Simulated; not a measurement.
# YScO3 (Pnma): the host for defect calculations, part 4 of 4

Aim: the runs on the perfect crystal YScO3 (Pnma) that a defect calculation needs first.

Plane-wave PAW DFT, PBEsol; relaxation of the host's cell and atoms; PAW set soft_1 (the session's first sound run).

So far. Step 3 (Dielectric tensors of the host): The principal values of the electronic dielectric tensor are 4.59, 4.84 and 4.85. The principal values of the static dielectric tensor are 22.17, 25.60 and 34.23.

## (7) Defect free supercell relaxed from displaced atoms

This step: plane-wave PAW DFT, PBEsol; relaxation of the defect-free supercell from random displacements, a test of the host's stability; PAW set soft_1.

The input, pristine.rattled/input.yaml:

```yaml
crystal:
  lattice:
    - [0.0, 7.8699540572, 5.3903952023]
    - [5.6834706614, 0.0, 5.3903952023]
    - [5.6834706614, 7.8699540572, 0.0]
  atoms:
    - { symbol: "Y", position: [0.3965349714, 0.5829957621, 0.3534650286] }
    - { symbol: "Y", position: [0.8965349714, 0.0829957621, 0.8534650286] }
    - { symbol: "Y", position: [0.0829957621, 0.3965349714, 0.1670042379] }
    - { symbol: "Y", position: [0.5829957621, 0.8965349714, 0.6670042379] }
    - { symbol: "Y", position: [0.4170042379, 0.1034650286, 0.3329957621] }
    - { symbol: "Y", position: [0.9170042379, 0.6034650286, 0.8329957621] }
    - { symbol: "Y", position: [0.1034650286, 0.9170042379, 0.1465349714] }
    - { symbol: "Y", position: [0.6034650286, 0.4170042379, 0.6465349714] }
    - { symbol: Sc, position: [0.25, 0.25, 0.75] }
    - { symbol: Sc, position: [0.75, 0.75, 0.25] }
    - { symbol: Sc, position: [0.0, 0.0, 0.5] }
    - { symbol: Sc, position: [0.5, 0.5, 0.0] }
    - { symbol: Sc, position: [0.25, 0.75, 0.75] }
    - { symbol: Sc, position: [0.75, 0.25, 0.25] }
    - { symbol: Sc, position: [0.0, 0.5, 0.5] }
    - { symbol: Sc, position: [0.5, 0.0, 0.0] }
    - { symbol: O, position: [0.4686406158, 0.1616153185, 0.7813593842] }
    - { symbol: O, position: [0.9686406158, 0.6616153185, 0.2813593842] }
    - { symbol: O, position: [0.4086701151, 0.7827703886, 0.0229484152] }
    - { symbol: O, position: [0.9086701151, 0.2827703886, 0.5229484152] }
    - { symbol: O, position: [0.2270515848, 0.9643889189, 0.8413298849] }
    - { symbol: O, position: [0.7270515848, 0.4643889189, 0.3413298849] }
    - { symbol: O, position: [0.2827703886, 0.4086701151, 0.2856110811] }
    - { symbol: O, position: [0.7827703886, 0.9086701151, 0.7856110811] }
    - { symbol: O, position: [0.4643889189, 0.2270515848, 0.4672296114] }
    - { symbol: O, position: [0.9643889189, 0.7270515848, 0.9672296114] }
    - { symbol: O, position: [0.1616153185, 0.9686406158, 0.5883846815] }
    - { symbol: O, position: [0.6616153185, 0.4686406158, 0.0883846815] }
    - { symbol: O, position: [0.3383846815, 0.5313593842, 0.9116153185] }
    - { symbol: O, position: [0.8383846815, 0.0313593842, 0.4116153185] }
    - { symbol: O, position: [0.2172296114, 0.0913298849, 0.2143889189] }
    - { symbol: O, position: [0.7172296114, 0.5913298849, 0.7143889189] }
    - { symbol: O, position: [0.0356110811, 0.2729484152, 0.0327703886] }
    - { symbol: O, position: [0.5356110811, 0.7729484152, 0.5327703886] }
    - { symbol: O, position: [0.0913298849, 0.7172296114, 0.4770515848] }
    - { symbol: O, position: [0.5913298849, 0.2172296114, 0.9770515848] }
    - { symbol: O, position: [0.2729484152, 0.5356110811, 0.6586701151] }
    - { symbol: O, position: [0.7729484152, 0.0356110811, 0.1586701151] }
    - { symbol: O, position: [0.0313593842, 0.3383846815, 0.7186406158] }
    - { symbol: O, position: [0.5313593842, 0.8383846815, 0.2186406158] }
basis:
  ecutwfc: 420
  xc_grid: 2
hamiltonian:
  xc: pbesol
  pseudopotentials: { kind: paw, paw: { folder: soft_1 }, xc_functional: pbe }
kpoints:
  mp_grid: { grid: [1, 1, 1], shift: [0.25, 0.25, 0.25] }
scf:
  occupations: { method: fermi_dirac, width: 0.01 }
  max_iter: 80
output:
  forces: true
relax:
  f_tol: 0.01
  max_steps: 120
  random_displacement: { amplitude: 0.08, seed: 1691 }
checkpoint:
  write: "../pristine.rattled.run"
  compress: false
  write_wavefunctions: false
  write_every: 100000
```

Command:

```sh
$ dft run input.yaml --threads 4 --pin off --max-ram 15073MiB --backend cpu --events-out ev --progress --plain --runs-dir out
```

Numbers of over 12 decimals in the logs are rounded to 6 here.

The program printed:

```text
[...]
Crystal: 40 atoms, lattice volume = 482.210 Å³
Basis set: ecut = 420 eV, 9391 PW (Γ), exchange–correlation on 128×108×144 points (8 copies of the dense FFT grid, shifted against one another)
Bands: 200, of which v1, the nominal top of the filled ones, is band 160 counted from 1 (159 counted from 0)
Symmetry: 1 space group operations
k-points: 1
[...]
SCF iter   1: F=—  HF=-60795.057073 eV  |F-HF|=—  |Δ(HF+E_count)|=         —  Δρ=5.14e-2  dr2=1.04e1  ethr=3.10e-3  ⟨swp⟩=4.0  Hψ=717  notcnv=0  defer=20
[...]
SCF iter   9: F=-60794.114710 eV  HF=-60794.114712 eV  |F-HF|=1.40e-6  |Δ(HF+E_count)|=   1.16e-6  Δρ=2.34e-5  dr2=2.24e-6  ethr=7.81e-10  ⟨swp⟩=4.0  Hψ=596  notcnv=0
SCF 1 converged in 9 iterations: F = -60794.114710 eV  dr2 = 2.24e-6
[...]
relax step   1: F+E_penalty+E_count = -60794.11471028 eV  Δ(F+E_penalty+E_count) = +0.000e0 eV  max|allowed force component| = 1.802e0 eV/Å  Δτ_max = 0.0000 Å  (9 SCF iters, dr2 threshold 2.50e-6 eV, accepted)
[...]
relax step   2: F+E_penalty+E_count = -60794.96920810 eV  Δ(F+E_penalty+E_count) = -8.545e-1 eV  max|allowed force component| = 1.342e0 eV/Å  Δτ_max = 0.1756 Å  (7 SCF iters, dr2 threshold 1.00e-4 eV, accepted)
relax step   3: F+E_penalty+E_count = -60795.65294177 eV  Δ(F+E_penalty+E_count) = -6.837e-1 eV  max|allowed force component| = 6.245e-2 eV/Å  Δτ_max = 0.1011 Å  (6 SCF iters, dr2 threshold 1.00e-4 eV, accepted)
relax step   4: F+E_penalty+E_count = -60795.65295057 eV  Δ(F+E_penalty+E_count) = -8.801e-6 eV  max|allowed force component| = 6.237e-2 eV/Å  Δτ_max = 0.0000 Å  (4 SCF iters, accepted)
relax step   5: F+E_penalty+E_count = -60795.60618229 eV  Δ(F+E_penalty+E_count) = +4.677e-2 eV  max|allowed force component| = 2.352e-1 eV/Å  Δτ_max = 0.0399 Å  (7 SCF iters, dr2 threshold 2.43e-7 eV, rejected (line search))
relax step   6: F+E_penalty+E_count = -60795.65701950 eV  Δ(F+E_penalty+E_count) = -4.069e-3 eV  max|allowed force component| = 1.975e-2 eV/Å  Δτ_max = 0.0094 Å  (7 SCF iters, accepted)
relax step   7: F+E_penalty+E_count = -60795.65718461 eV  Δ(F+E_penalty+E_count) = -1.651e-4 eV  max|allowed force component| = 1.880e-2 eV/Å  Δτ_max = 0.0139 Å  (6 SCF iters, accepted)
relax step   8: F+E_penalty+E_count = -60795.65757328 eV  Δ(F+E_penalty+E_count) = -3.887e-4 eV  max|allowed force component| = 1.162e-2 eV/Å  Δτ_max = 0.0048 Å  (5 SCF iters, accepted)
relax step   9: F+E_penalty+E_count = -60795.65732780 eV  Δ(F+E_penalty+E_count) = +2.455e-4 eV  max|allowed force component| = 1.953e-2 eV/Å  Δτ_max = 0.0035 Å  (5 SCF iters, rejected (line search))
SCF iter   1: F=—  HF=-60795.656842 eV  |F-HF|=—  |Δ(HF+E_count)|=         —  Δρ=1.38e-4  dr2=8.97e-5  ethr=2.46e-7  ⟨swp⟩=2.0  Hψ=342  notcnv=0  defer=32
[...]
SCF iter   5: F=-60795.657661 eV  HF=-60795.657661 eV  |F-HF|=1.46e-10  |Δ(HF+E_count)|=   1.69e-8  Δρ=1.43e-6  dr2=7.64e-9  ethr=3.13e-11  ⟨swp⟩=3.0  Hψ=516  notcnv=0
SCF 10 converged in 5 iterations: F = -60795.657661 eV  dr2 = 7.64e-9
relax step  10: F+E_penalty+E_count = -60795.65766057 eV  Δ(F+E_penalty+E_count) = -8.729e-5 eV  max|allowed force component| = 2.921e-3 eV/Å  Δτ_max = 0.0014 Å  (5 SCF iters, accepted)
SCF converged after 5 iterations
Free energy (F): -60795.657661 eV
[...]
Internal energy: -60795.657661 eV  (E = F + TS)
E sigma→0 (E₀):  -60795.657661 eV
Fermi energy:    11.745677 eV
[...]
--- Forces (eV/Å), atoms counted from 1 ---
  atom   1  Y      0.00060593     0.00120151     0.00034006
  atom   2  Y      0.00179287    -0.00081942     0.00060162
  atom   3  Y      0.00143929    -0.00091607    -0.00014356
  atom   4  Y      0.00250237     0.00035380     0.00058544
  atom   5  Y     -0.00176201    -0.00016067     0.00027504
  atom   6  Y     -0.00292098    -0.00021826     0.00106472
  atom   7  Y     -0.00093483    -0.00023712    -0.00073645
  atom   8  Y      0.00031683    -0.00095400    -0.00166515
  atom   9  Sc     0.00061899    -0.00035929     0.00099432
  atom  10  Sc     0.00081646     0.00023114    -0.00048178
  atom  11  Sc    -0.00018736     0.00009411    -0.00047979
  atom  12  Sc    -0.00017889    -0.00070545    -0.00057831
  atom  13  Sc    -0.00163442    -0.00050073     0.00024742
  atom  14  Sc     0.00181324     0.00046623    -0.00023636
  atom  15  Sc     0.00046346     0.00043683     0.00074895
  atom  16  Sc    -0.00068438    -0.00088096     0.00097408
  atom  17  O      0.00089915    -0.00051160     0.00045409
  atom  18  O      0.00061125     0.00120172     0.00099573
  atom  19  O      0.00006731     0.00000478    -0.00090531
  atom  20  O     -0.00088854     0.00022153     0.00075351
  atom  21  O      0.00040902    -0.00034730    -0.00018864
  atom  22  O     -0.00087361    -0.00018476     0.00023709
  atom  23  O      0.00112260     0.00004161     0.00004278
  atom  24  O      0.00085258     0.00153447     0.00023372
  atom  25  O     -0.00001088    -0.00083852    -0.00025289
  atom  26  O      0.00031326    -0.00023468     0.00099523
  atom  27  O      0.00107971     0.00080220    -0.00070591
  atom  28  O      0.00056956    -0.00025230    -0.00022384
  atom  29  O      0.00047357     0.00049108    -0.00023276
  atom  30  O     -0.00131369    -0.00028894     0.00120458
  atom  31  O      0.00006460    -0.00109936    -0.00077240
  atom  32  O     -0.00053417     0.00041446    -0.00053841
  atom  33  O      0.00009508     0.00088091    -0.00060158
  atom  34  O     -0.00147830     0.00098239     0.00014676
  atom  35  O     -0.00005815    -0.00037241     0.00020457
  atom  36  O     -0.00069205     0.00039376     0.00013993
  atom  37  O      0.00062616    -0.00061582     0.00039730
  atom  38  O     -0.00122394    -0.00000330    -0.00052186
  atom  39  O     -0.00114319     0.00012877    -0.00141107
  atom  40  O     -0.00103744     0.00062514    -0.00096345
  max |Σ_I F_I| component: 5.46e-6 eV/Å
--- Relaxed structure (10 steps of the walk, 8 accepted, 0 SCFs on fresh bases) ---
  F+E_penalty+E_count = -60795.65766057 eV   max|allowed force component| = 2.921e-3 eV/Å
  atoms:
    - { symbol: Y, position: [0.394997, 0.584674, 0.353366] }
    - { symbol: Y, position: [0.895013, 0.084657, 0.853358] }
    - { symbol: Y, position: [0.080878, 0.398565, 0.167725] }
    - { symbol: Y, position: [0.580844, 0.898587, 0.667707] }
    - { symbol: Y, position: [0.415752, 0.105631, 0.332882] }
    - { symbol: Y, position: [0.915739, 0.605663, 0.832871] }
    - { symbol: Y, position: [0.101582, 0.919578, 0.147205] }
    - { symbol: Y, position: [0.601585, 0.419574, 0.647183] }
    - { symbol: Sc, position: [0.248299, 0.252123, 0.750283] }
    - { symbol: Sc, position: [0.748309, 0.752128, 0.250270] }
    - { symbol: Sc, position: [-0.001713, 0.002114, 0.500287] }
    - { symbol: Sc, position: [0.498314, 0.502109, 0.000274] }
    - { symbol: Sc, position: [0.248283, 0.752125, 0.750304] }
    - { symbol: Sc, position: [0.748315, 0.252128, 0.250255] }
    - { symbol: Sc, position: [-0.001717, 0.502103, 0.500298] }
    - { symbol: Sc, position: [0.498290, 0.002109, 0.000298] }
    - { symbol: O, position: [0.466790, 0.163855, 0.781717] }
    - { symbol: O, position: [0.966779, 0.663863, 0.281707] }
    - { symbol: O, position: [0.406540, 0.784972, 0.023934] }
    - { symbol: O, position: [0.906514, 0.284964, 0.523966] }
    - { symbol: O, position: [0.225830, 0.966463, 0.841755] }
    - { symbol: O, position: [0.725839, 0.466477, 0.341744] }
    - { symbol: O, position: [0.281636, 0.409073, 0.286301] }
    - { symbol: O, position: [0.781626, 0.909080, 0.786297] }
    - { symbol: O, position: [0.462276, 0.229023, 0.466818] }
    - { symbol: O, position: [0.962238, 0.729037, 0.966812] }
    - { symbol: O, position: [0.159538, 0.971182, 0.589003] }
    - { symbol: O, position: [0.659548, 0.471187, 0.089003] }
    - { symbol: O, position: [0.337043, 0.533076, 0.911524] }
    - { symbol: O, position: [0.837024, 0.033079, 0.411550] }
    - { symbol: O, position: [0.214918, 0.095107, 0.214229] }
    - { symbol: O, position: [0.714888, 0.595128, 0.714189] }
    - { symbol: O, position: [0.034307, 0.275373, 0.033698] }
    - { symbol: O, position: [0.534241, 0.775452, 0.533672] }
    - { symbol: O, position: [0.090039, 0.719240, 0.476641] }
    - { symbol: O, position: [0.590045, 0.219249, 0.976640] }
    - { symbol: O, position: [0.270768, 0.537796, 0.658814] }
    - { symbol: O, position: [0.770769, 0.037822, 0.158803] }
    - { symbol: O, position: [0.029792, 0.340402, 0.718849] }
    - { symbol: O, position: [0.529802, 0.840396, 0.218836] }
```

Wall time 33 s (4 threads of Arm Neoverse V2, shared host); peak memory 0.9 GiB; 2.1 min of CPU time.

Step by step:

```tsv
step	energy less that of the first step (eV)	largest force component (eV/Å)
1	0.0000	1.8024
2	-0.8545	1.3418
3	-1.5382	0.0625
4	-1.5382	0.0624
5	-1.4915	0.2352
6	-1.5423	0.0197
7	-1.5425	0.0188
8	-1.5429	0.0116
9	-1.5426	0.0195
10	-1.5430	0.0029
```

Relaxation steps 5, 9 were tried and not accepted.

The atoms that moved most (Å, from the sites as typed, ahead of the random displacement, the mean shift of all atoms taken out):

```tsv
atom	dx	dy	dz	length
O23	-0.007	0.008	-0.006	0.012
O32	0.007	-0.009	0.006	0.012
O24	-0.007	0.008	-0.006	0.012
O31	0.007	-0.008	0.006	0.012
O33	0.005	0.008	0.004	0.011
O26	-0.005	-0.009	-0.003	0.011
O25	-0.005	-0.009	-0.003	0.010
O34	0.006	0.008	0.004	0.010
```

The relaxed structure:

```xyz
40
Lattice="0.0000 7.8700 5.3904 5.6835 0.0000 5.3904 5.6835 7.8700 0.0000" Properties=species:S:1:pos:R:3 pbc="T T T"
Y     5.3313    5.8896    5.2808
Y     5.3312   13.7596    5.2808
Y     3.2185    1.9565    2.5844
Y     8.9020    9.8260    7.9747
Y     2.4923    5.8917    2.8105
Y     8.1759   13.7615    8.2010
Y     6.0630    1.9579    5.5045
Y     6.0629    9.8278    5.5045
Sc    5.6971    7.8588    2.6975
Sc    5.6971    7.8588    8.0879
Sc    2.8554    3.9238    0.0022
Sc    2.8553    3.9239    5.3927
Sc    8.5390    7.8588    5.3926
Sc    2.8553    7.8587    5.3928
Sc    5.6971    3.9238    2.6973
Sc    0.0137    3.9239    2.6973
O     5.3741    9.8257    3.3994
O     5.3741    9.8255    8.7898
O     4.5974    3.3878    6.4227
O     4.5975   11.2578    6.4225
O    10.2770    8.4018    6.4269
O     4.5935    8.4018    6.4271
O     3.9521    4.4696    3.7232
O     9.6356   12.3395    9.1136
O     3.9548    7.3119    3.7264
O     9.6383   15.1815    9.1166
O     8.8673    5.8910    6.0950
O     3.1838    5.8911    6.0951
O     8.2103    9.8262    4.6903
O     2.5270    9.8262    4.6902
O     1.7581    3.3774    1.6712
O     7.4415   11.2468    7.0615
O     1.7566    0.5352    1.6693
O     7.4404    8.4044    7.0598
O     6.7968    4.4597    4.3623
O     6.7968   12.3297    4.3624
O     6.8009    7.3158    4.3585
O     1.1175    7.3157    4.3586
O     6.0202    5.8918    1.9955
O     6.0201    5.8917    7.3859
```

The relaxation ends 39 meV an atom lower than the displaced start, with a largest force component of 0.0029 eV/Å.

## (8) Outcome

| Item | Value |
| --- | --- |
| primitive cell vectors, lengths | 5.683, 7.870, 5.390 Å |
| electronic dielectric constant | principal values (4.59, 4.84, 4.85) |
| static dielectric constant | principal values (22.17, 25.60, 34.23) |
| gap on the k-mesh of the response run (PBEsol) | 4.52 eV |
| supercell relaxed in its symmetry less the displaced and relaxed one | 0.000 eV |
| energy an atom at one point at (¼, ¼, ¼) less that on the dense mesh | 0.010 eV |

Step 6: First to last step the energy falls by 0.008 eV; the largest move, 0.012 Å, is that of O24 and 3 other atoms alike. Step 7: The energy fell by 1.543 eV from the randomly displaced start; against the sites as typed, O23 ends farthest off, by 0.01 Å, once the mean shift is taken out. The displaced cell ends within 0.01 eV of the symmetric one relaxed in its symmetry, so no lower structure shows in this supercell. The k-mesh can miss the band edges, so this gap is an upper bound at this level. All at zero temperature.

[Logs are printed without paths, hosts, clocks, repeated set-up lines and the standing remarks that a program may print on its own settings, such as how far it seeks lower states.]

[Hosts, paths, dates, database ids (printed as entryN), source tags and the programs' standing remarks are cut or masked in the printed files.]

[Runs of the host that timed out are not shown.]

[For some hosts the program warned that the k-mesh of the response run may be too coarse for force constants and the static dielectric constant; such warnings are not always shown.]
